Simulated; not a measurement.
# Al2O3 (R-3c):Y_Al, thermodynamic levels from a 80-atom cell

Aim: at which Fermi levels does Y_Al in Al2O3 (R-3c) change its charge? The model is a cell of 80 host atoms with 1 Al taken out and 1 Y put in.

Program: an electronic-structure code. Level of theory: place-levels on PBEsol runs: charge-transition levels and formation energies with image-charge correction and potential alignment at the atomic sites; PAW set soft_1. Results are calculated unless marked as measured.

**What experiment says.**

For Al2O3, alpha (corundum) (high-purity reference sample), “Multi-petahertz electron interference in Cr:Al2O3 solid-state material” (2018, pmc:5906618) quotes earlier work: band gap (optical band gap of host from absorption) 8.7 eV [literature value quoted for a high-purity sample; optical absorption edge, temperature …].

This is a report of a sequence of runs, with most program output left out.

## (1) Set-up

The cell holds 80 atoms: 31 Al, 1 Y and 48 O. Its edges and angles: a = 10.278 Å, b = 10.278 Å, c = 10.278 Å, α = 55.3°, β = 55.3°, γ = 55.3°. It derives from Al2O3 (space group R-3c). Nearest the centre at fractional (0.426, 0.426, 0.426): Y2 at 0.00 Å, O49 at 1.86 Å, O20 at 1.86 Å, O26 at 1.86 Å, O47 at 1.97 Å, O25 at 1.97 Å, O18 at 1.97 Å, Al1 at 2.66 Å.

Known beforehand: the electronic dielectric constant, (3.29, 3.29, 3.26), and the static one, (9.66, 9.66, 11.75), from a response run on this crystal (DFPT, PBEsol) at that run's own cell.

The cell's shortest repeat is 9.5 Å.

## (2) Charge states

Levels follow from differences of total energies between charge states, each relaxed by itself.

Each atom starts 0.05 Å or so off its site in a random direction: a symmetric start keeps its symmetry, and would miss off-centre moves and Jahn–Teller distortions. Forces are taken at one point at (¼, ¼, ¼). The cell holds 1 electron more than the neutral one, with a uniform background that keeps it neutral on the whole. The electron count is odd, so at least one spin is unpaired; this run locks the moment at 1 μB.

The sampling was tested on the host first: at the k-points planned (1x1x1 shifted 0.25 0.25 0.25) its energy lies 0.004 eV an atom from the dense-mesh value, under the bound of 0.02 eV set for this test; that bounds the host's error, not the defect's.

One state's input; the others differ in charge, spin, start and seed, and in occupations where the table says so.

qm1_M1.relax/input.yaml

```yaml
crystal:
  lattice:
    - [4.77330533, 2.75586912, 8.67524507]
    - [-4.77330533, 2.75586912, 8.67524507]
    - [0.0, -5.51173823, 8.67524507]
  atoms:
    - { symbol: Al, position: [0.3239766, 0.3239766, 0.3239766] }
    - { symbol: "Y", position: [0.4260234, 0.4260234, 0.4260234] }
    - { symbol: Al, position: [0.0739766, 0.0739766, 0.0739766] }
    - { symbol: Al, position: [0.1760234, 0.1760234, 0.1760234] }
    - { symbol: O, position: [0.22208415, 0.02791585, 0.375] }
    - { symbol: O, position: [0.47208415, 0.125, 0.27791585] }
    - { symbol: O, position: [0.02791585, 0.375, 0.22208415] }
    - { symbol: O, position: [0.375, 0.22208415, 0.02791585] }
    - { symbol: O, position: [0.125, 0.27791585, 0.47208415] }
    - { symbol: O, position: [0.27791585, 0.47208415, 0.125] }
    - { symbol: Al, position: [0.3239766, 0.3239766, 0.8239766] }
    - { symbol: Al, position: [0.4260234, 0.4260234, 0.9260234] }
    - { symbol: Al, position: [0.0739766, 0.0739766, 0.5739766] }
    - { symbol: Al, position: [0.1760234, 0.1760234, 0.6760234] }
    - { symbol: O, position: [0.22208415, 0.02791585, 0.875] }
    - { symbol: O, position: [0.47208415, 0.125, 0.77791585] }
    - { symbol: O, position: [0.02791585, 0.375, 0.72208415] }
    - { symbol: O, position: [0.375, 0.22208415, 0.52791585] }
    - { symbol: O, position: [0.125, 0.27791585, 0.97208415] }
    - { symbol: O, position: [0.27791585, 0.47208415, 0.625] }
    - { symbol: Al, position: [0.3239766, 0.8239766, 0.3239766] }
    - { symbol: Al, position: [0.4260234, 0.9260234, 0.4260234] }
    - { symbol: Al, position: [0.0739766, 0.5739766, 0.0739766] }
    - { symbol: Al, position: [0.1760234, 0.6760234, 0.1760234] }
    - { symbol: O, position: [0.22208415, 0.52791585, 0.375] }
    - { symbol: O, position: [0.47208415, 0.625, 0.27791585] }
    - { symbol: O, position: [0.02791585, 0.875, 0.22208415] }
    - { symbol: O, position: [0.375, 0.72208415, 0.02791585] }
    - { symbol: O, position: [0.125, 0.77791585, 0.47208415] }
    - { symbol: O, position: [0.27791585, 0.97208415, 0.125] }
    - { symbol: Al, position: [0.3239766, 0.8239766, 0.8239766] }
    - { symbol: Al, position: [0.4260234, 0.9260234, 0.9260234] }
    - { symbol: Al, position: [0.0739766, 0.5739766, 0.5739766] }
    - { symbol: Al, position: [0.1760234, 0.6760234, 0.6760234] }
    - { symbol: O, position: [0.22208415, 0.52791585, 0.875] }
    - { symbol: O, position: [0.47208415, 0.625, 0.77791585] }
    - { symbol: O, position: [0.02791585, 0.875, 0.72208415] }
    - { symbol: O, position: [0.375, 0.72208415, 0.52791585] }
    - { symbol: O, position: [0.125, 0.77791585, 0.97208415] }
    - { symbol: O, position: [0.27791585, 0.97208415, 0.625] }
    - { symbol: Al, position: [0.8239766, 0.3239766, 0.3239766] }
    - { symbol: Al, position: [0.9260234, 0.4260234, 0.4260234] }
    - { symbol: Al, position: [0.5739766, 0.0739766, 0.0739766] }
    - { symbol: Al, position: [0.6760234, 0.1760234, 0.1760234] }
    - { symbol: O, position: [0.72208415, 0.02791585, 0.375] }
    - { symbol: O, position: [0.97208415, 0.125, 0.27791585] }
    - { symbol: O, position: [0.52791585, 0.375, 0.22208415] }
    - { symbol: O, position: [0.875, 0.22208415, 0.02791585] }
    - { symbol: O, position: [0.625, 0.27791585, 0.47208415] }
    - { symbol: O, position: [0.77791585, 0.47208415, 0.125] }
    - { symbol: Al, position: [0.8239766, 0.3239766, 0.8239766] }
    - { symbol: Al, position: [0.9260234, 0.4260234, 0.9260234] }
    - { symbol: Al, position: [0.5739766, 0.0739766, 0.5739766] }
    - { symbol: Al, position: [0.6760234, 0.1760234, 0.6760234] }
[... 6 lines left out ...]
    - { symbol: Al, position: [0.8239766, 0.8239766, 0.3239766] }
    - { symbol: Al, position: [0.9260234, 0.9260234, 0.4260234] }
    - { symbol: Al, position: [0.5739766, 0.5739766, 0.0739766] }
    - { symbol: Al, position: [0.6760234, 0.6760234, 0.1760234] }
[... 4 lines left out ...]
    - { symbol: O, position: [0.625, 0.77791585, 0.47208415] }
    - { symbol: O, position: [0.77791585, 0.97208415, 0.125] }
    - { symbol: Al, position: [0.8239766, 0.8239766, 0.8239766] }
    - { symbol: Al, position: [0.9260234, 0.9260234, 0.9260234] }
    - { symbol: Al, position: [0.5739766, 0.5739766, 0.5739766] }
    - { symbol: Al, position: [0.6760234, 0.6760234, 0.6760234] }
    - { symbol: O, position: [0.72208415, 0.52791585, 0.875] }
    - { symbol: O, position: [0.97208415, 0.625, 0.77791585] }
    - { symbol: O, position: [0.52791585, 0.875, 0.72208415] }
    - { symbol: O, position: [0.875, 0.72208415, 0.52791585] }
    - { symbol: O, position: [0.625, 0.77791585, 0.97208415] }
    - { symbol: O, position: [0.77791585, 0.97208415, 0.625] }
  host:
    repeats: [2, 2, 2]
    atoms:
      - { symbol: Al, position: [0.6479532, 0.6479532, 0.6479532] }
      - { symbol: Al, position: [0.8520468, 0.8520468, 0.8520468] }
      # ... 8 more atoms of the perfect host
total_charge: -1
basis:
  ecutwfc: 420
  xc_grid: 2
hamiltonian:
  xc: pbesol
  pseudopotentials: { kind: paw, paw: { folder: soft_1 }, xc_functional: pbe }
kpoints:
  mp_grid: { grid: [1, 1, 1], shift: [0.25, 0.25, 0.25] }
magnetization:
  spin_polarized: true
  initial_magnetization: 1
  spin_locking: { lock_magnetization: hard }
scf:
  occupations: { method: fixed }
  max_iter: 60
output:
  forces: true
  charged_corrections:
    epsilon: [3.29, 3.29, 3.26]
    static_epsilon: [9.66, 9.66, 11.75]
    defect_position: [0.426023, 0.426023, 0.426023]
relax:
  f_tol: 0.02
  max_steps: 80
  random_displacement: { amplitude: 0.05, seed: 467 }
checkpoint:
  write: "../qm1_M1.relax.run"
  compress: false
  write_wavefunctions: true
  write_every: 100000
```

The run is started by

```sh
$ dft run input.yaml --threads 4 --pin off --max-ram 7536MiB --backend cpu --events-out ev --progress --plain --runs-dir out
```

Defect states can disperse in a cell of this size, so the energy is taken again at a 2×2×2 shifted mesh, on the relaxed structure.

The run of this state that the levels use, under PBEsol:

qm1_M1.point/input.yaml

```yaml
crystal:
  checkpoint: "../qm1_M1.relax.run"
  host: checkpoint
total_charge: -1
basis:
  ecutwfc: 420
  xc_grid: 2
hamiltonian:
  xc: pbesol
  pseudopotentials: { kind: paw, paw: { folder: soft_1 }, xc_functional: pbe }
kpoints:
  mp_grid: { grid: [2, 2, 2], shift: [0.5, 0.5, 0.5] }
magnetization:
  spin_polarized: true
  initial_magnetization: 1
  spin_locking: { lock_magnetization: hard }
scf:
  occupations: { method: fermi_dirac, width: 0.01 }
  max_iter: 60
output:
  forces: true
  eigenvalues: true
  charged_corrections:
    epsilon: [3.29, 3.29, 3.26]
    static_epsilon: [9.66, 9.66, 11.75]
    defect_position: [0.426023, 0.426023, 0.426023]
  eigenstates: { localisation: true }
  populations: true
  efg: {}
  band_densities: [{ bands: [v1, v1] }, { bands: [c1, c1] }]
  write_density: true
  write_potential: true
  volumetric_format: npy
  elf: true
checkpoint:
  read: "../qm1_M1.relax.run"
  write: "../qm1_M1.point.run"
  compress: false
  write_wavefunctions: false
  write_every: 100000
```

Relaxations under PBEsol at one point at (¼, ¼, ¼); times on 4 threads of AMD EPYC 7571, shared host:

```tsv
charge	moment (μB)	occupations	outcome	steps	largest displacement against the far atoms (Å)	time
−1	1	fixed	converged	6	0.33	4.9 min
0	0	fixed	converged	6	0.32	2.7 min
+1	1	fixed	converged	7	0.34	8 min
```

Single points under PBEsol at a 2×2×2 shifted mesh; times on 4 threads of AMD EPYC 7571, shared host:

```tsv
charge	moment (μB)	occupations	outcome	time
−1	1	fermi-dirac	converged	7.5 min
0	0	fermi-dirac	converged	3.2 min
+1	1	fermi-dirac	converged	7 min
```

Distances (Å) from Y2 to the nearest atoms after relaxation with PBEsol:

```tsv
charge	moment (μB)	1.	2.	3.	4.	5.	6.
−1	1	O 2.06	O 2.06	O 2.06	O 2.29	O 2.29	O 2.29
0	0	O 2.06	O 2.06	O 2.06	O 2.29	O 2.29	O 2.29
+1	1	O 2.07	O 2.07	O 2.07	O 2.28	O 2.28	O 2.28
```

## (3) Levels against the band edges, PBEsol

A charged cell interacts with its images and the background, and its potential has another zero than the host's. place-levels removes the first by a point-charge model, screened by the static dielectric constant since the ions have relaxed around the charge, and the second by comparing potentials at atoms far from the defect.

The host is a run of the defect-free crystal in the same cutoffs, grids and k-points, so that basis and sampling errors cancel in part in the differences. The host is run in a cell of 10 atoms on a matching mesh. Its band edges are searched through the zone by a band path, so the gap is smaller than, or equal to, that on the mesh. Chemical potentials are energies per atom of Al (fcc) and Y (hcp), run with the same functional and cutoff.

levels.point.yaml

```yaml
host:
  run: host.point.run
states: [qm1_M1.point.run, q0.point.run, qp1_M1.point.run]
geometry_from:
  qm1_M1.point.run: qm1_M1.relax.run
  q0.point.run: q0.relax.run
  qp1_M1.point.run: qp1_M1.relax.run
  host.point.run: host.relax.run
chemical_potentials:
  Al:
    energy: -524.554572
    dataset: <sha256 of the dataset>
  "Y":
    energy: -3795.090869
    dataset: "<sha256 of the dataset>"
epsilon: [3.29, 3.29, 3.26]
static_epsilon: [9.66, 9.66, 11.75]
vertical:
  - { from: qm1_M1.point.run, to: qm1_M1.point_neutral.run }
  - { from: qp1_M1.point.run, to: qp1_M1.point_neutral.run }
```

The run is started by

```sh
$ dft place-levels levels.point.yaml -- --threads 4 --pin off --max-ram 7536MiB
```

Wall time 0.85 s (4 threads of AMD EPYC 7571, shared host).

Levels between the charges placed, in eV above the valence top:

```tsv
	gap (eV)	(+1/0)	(0/−1)
PBEsol	6.04	0.00	6.04
```

Corrections by state:

```tsv
charge	moment (μB)	image terms and alignment (eV)	band filling (eV)	ε used	over the lowest of its charge, as the program ranks them, band filling apart (eV)
+1	1.0	0.467	-0.031	principal values (9.66, 9.66, 11.75)	0.000
0	0.0	0.000	-	-	0.000
−1	1.0	-0.106	-1.096	principal values (9.66, 9.66, 11.75)	0.000
```

The charged structures listed were also run neutral, and place-levels reads from each pair, by the potential or the spins, how wide the charge is by which they differ; that can be the carrier of either run.

```tsv
charge	rms radius (Å)	spread where it is widest against the cell (Å)	wide from (Å)	reading
+1	4.0	2.36	1.36	wide
−1	3.7	2.15	1.36	wide
```

The neutral runs of these pairs need not share the spin of the lowest neutral state, and very wide values only mean spread over the cell.

From the program's caveats on the states, each cut to its opening words:

- charge +1 (1 μB): it parts from the run at its places by a charge that spreads by about 2.4 Å along one vector (1.4 Å or more is wide), by its potential at epsilon [3.29, 3.29, [...]
- charge +1 (1 μB): a band-filling correction moves a carrier to the host's band edge, which changes its energy by -0.031 eV
- charge +1 (1 μB): its alignment with the host at atomic sites is doubtful: the mean over the far sites moves by -0.0731 eV from their farther parts to their nearer, more than [...]
- charge +1 (1 μB), 0, −1 (1 μB): its displacements don't fall off away from the defect: farther atoms stand 0.019 Å off the host's places
- charge 0: its alignment with the host at atomic sites is doubtful: the mean over the far sites moves by -0.0841 eV from their farther parts to their nearer, more than [...]
- charge −1 (1 μB): it parts from the run at its places by a charge that spreads by about 2.1 Å along one vector (1.4 Å or more is wide), by its potential at epsilon [3.29, 3.29, [...]
- charge −1 (1 μB): a band-filling correction moves a carrier to the host's band edge, which changes its energy by -1.096 eV
- charge −1 (1 μB): its alignment with the host at atomic sites is doubtful: the mean over the far sites moves by -0.0796 eV from their farther parts to their nearer, more than [...]
- charge −1 (1 μB): the host's ions (past the first shell or, of a walk that freed a part, those that it held) aren't shown at rest: they stand up to 0.083 Å off their sites, 0.90 [...]
- charge −1 (1 μB): its moments are held at its close (magnetization.spin_locking), by a field of 0.377 eV a Bohr magneton, and its energy and levels are of the state that this [...]

The host's formation energy from the elements is -3.093 eV per atom; it sets how far the chemical potentials can move.

Formation energies (eV), Al-rich (Δμ(Al) = 0.00 eV, Δμ(O) = -5.15 eV, Δμ(Y) = 0.00 eV):

```tsv
charge	Fermi level at the valence top	at the conduction bottom
+1	0.92	6.96
0	0.92	0.92
−1	6.97	0.93
```

Formation energies (eV), O-rich (Δμ(O) = 0.00 eV, Δμ(Al) = -7.73 eV, Δμ(Y) = 0.00 eV):

```tsv
charge	Fermi level at the valence top	at the conduction bottom
+1	-6.81	-0.77
0	-6.81	-6.81
−1	-0.77	-6.81
```

## (4) The same at the relaxations' own k-points

The relaxations' own energies give the levels at their sampling, for comparison.

levels.relax_mesh.yaml

```yaml
host:
  run: host.relax.run
states: [qm1_M1.relax.run, q0.relax.run, qp1_M1.relax.run]
chemical_potentials:
  Al:
    energy: -524.554572
    dataset: <sha256 of the dataset>
  "Y":
    energy: -3795.090869
    dataset: "<sha256 of the dataset>"
```

The run is started by

```sh
$ dft place-levels levels.relax_mesh.yaml -- --threads 4 --pin off --max-ram 7536MiB
```

Wall time 0.29 s (4 threads).

Levels between neighbouring charges, in eV above the valence top:

```tsv
	gap (eV)	(+1/0)	(0/−1)
one point at (¼, ¼, ¼)	6.04	0.00	6.07
a 2×2×2 shifted mesh	6.04	0.00	6.04
```

Going from one point at (¼, ¼, ¼) to a 2×2×2 shifted mesh moves formation energies against the elements by up to 0.02 eV; band-filling terms, which differ between samplings, are in these energies.

## (5) Results

| Property | Result |
| --- | --- |
| gap of the host | 6.04 eV (PBEsol) |
| level (plus 1/0) | 0.00 eV above the valence top (-0.03 eV above the valence top without the band-filling term) |
| level (0/minus 1) | 6.04 eV above the valence top, at the conduction bottom (7.14 eV above the valence top without the band-filling term) |
| lowest of the charges placed, just above the valence top (0.02 eV) | 0 |
| lowest of the charges placed, just below the conduction bottom (0.02 eV) | 0 |
| lowest formation energy at mid-gap of the charges run, Al-rich | 0.92 eV |
| lowest formation energy at mid-gap of the charges run, O-rich | -6.81 eV |

Of the charges placed (−1, 0 and +1), 0 is the lowest from 0.02 eV above the valence top to 0.02 eV below the conduction bottom, a gap of 6.04 eV. States placed: +1 at 1 μB; 0 at 0 μB; −1 at 1 μB. Other spin states or structures, where not listed, weren't placed. The program finds carriers beyond a band edge of the host and adds a band-filling term at charge −1 (-1.10 eV) and +1 (-0.03 eV); steps to such a charge show no bound level, and a defect level inside a band would be read the same way. Y is taken at its element; compounds, which aren't counted here, bound the chemical potentials and would shift these formation energies. The lowest formation energy (O-rich) is negative across the gap, so the defect would form by itself: these chemical potentials lie beyond what competing compounds allow, or the host is unstable against it. Going from one point at (¼, ¼, ¼) to a 2×2×2 shifted mesh moves formation energies against the elements by up to 0.02 eV; band-filling terms, which differ between samplings, are in these energies. The program doubts the alignment of potentials for at least one state, a sign that the cell is small. Limits: PBEsol makes the gap too small and tends to spread out bound carriers; where a gas molecule sets a chemical potential or the host's formation energy, its binding is uncorrected; force components of up to 0.37 eV/Å remain in a run at the final settings.

Calculation against experiment:

| quantity | measured | PBEsol |
| --- | --- | --- |
| band gap (least gap of the host; the measured gap is an optical one, which needn't be the least gap) (eV) | 8.7 | 6.04 (-2.66 eV) |

Measured values from pmc:5906618 (2018).

Verdict: The band gap is off by -2.66 eV: a clear miss. Local and semilocal functionals usually give gaps below the measured ones. An optical gap can lie under the band gap by the exciton's binding. Zero-point and thermal motion shift the measured gap.

[Logs are printed without paths, hosts, clocks, repeated set-up lines and the standing remarks that a program may print on its own settings, such as how far it seeks lower states.]

[Hosts, paths, dates, database ids (printed as entryN), source tags and the programs' standing remarks are cut or masked in the printed files.]

[Where a table of states has a column of steps, it counts the stored structures, which are thinned; the runs took as many ionic steps or more.]

[A defect's name tells the site on which it was built; relaxed atoms can leave that site.]

[For some hosts the program warned that the k-mesh of the response run may be too coarse for force constants and the static dielectric constant; such warnings are not shown here.]
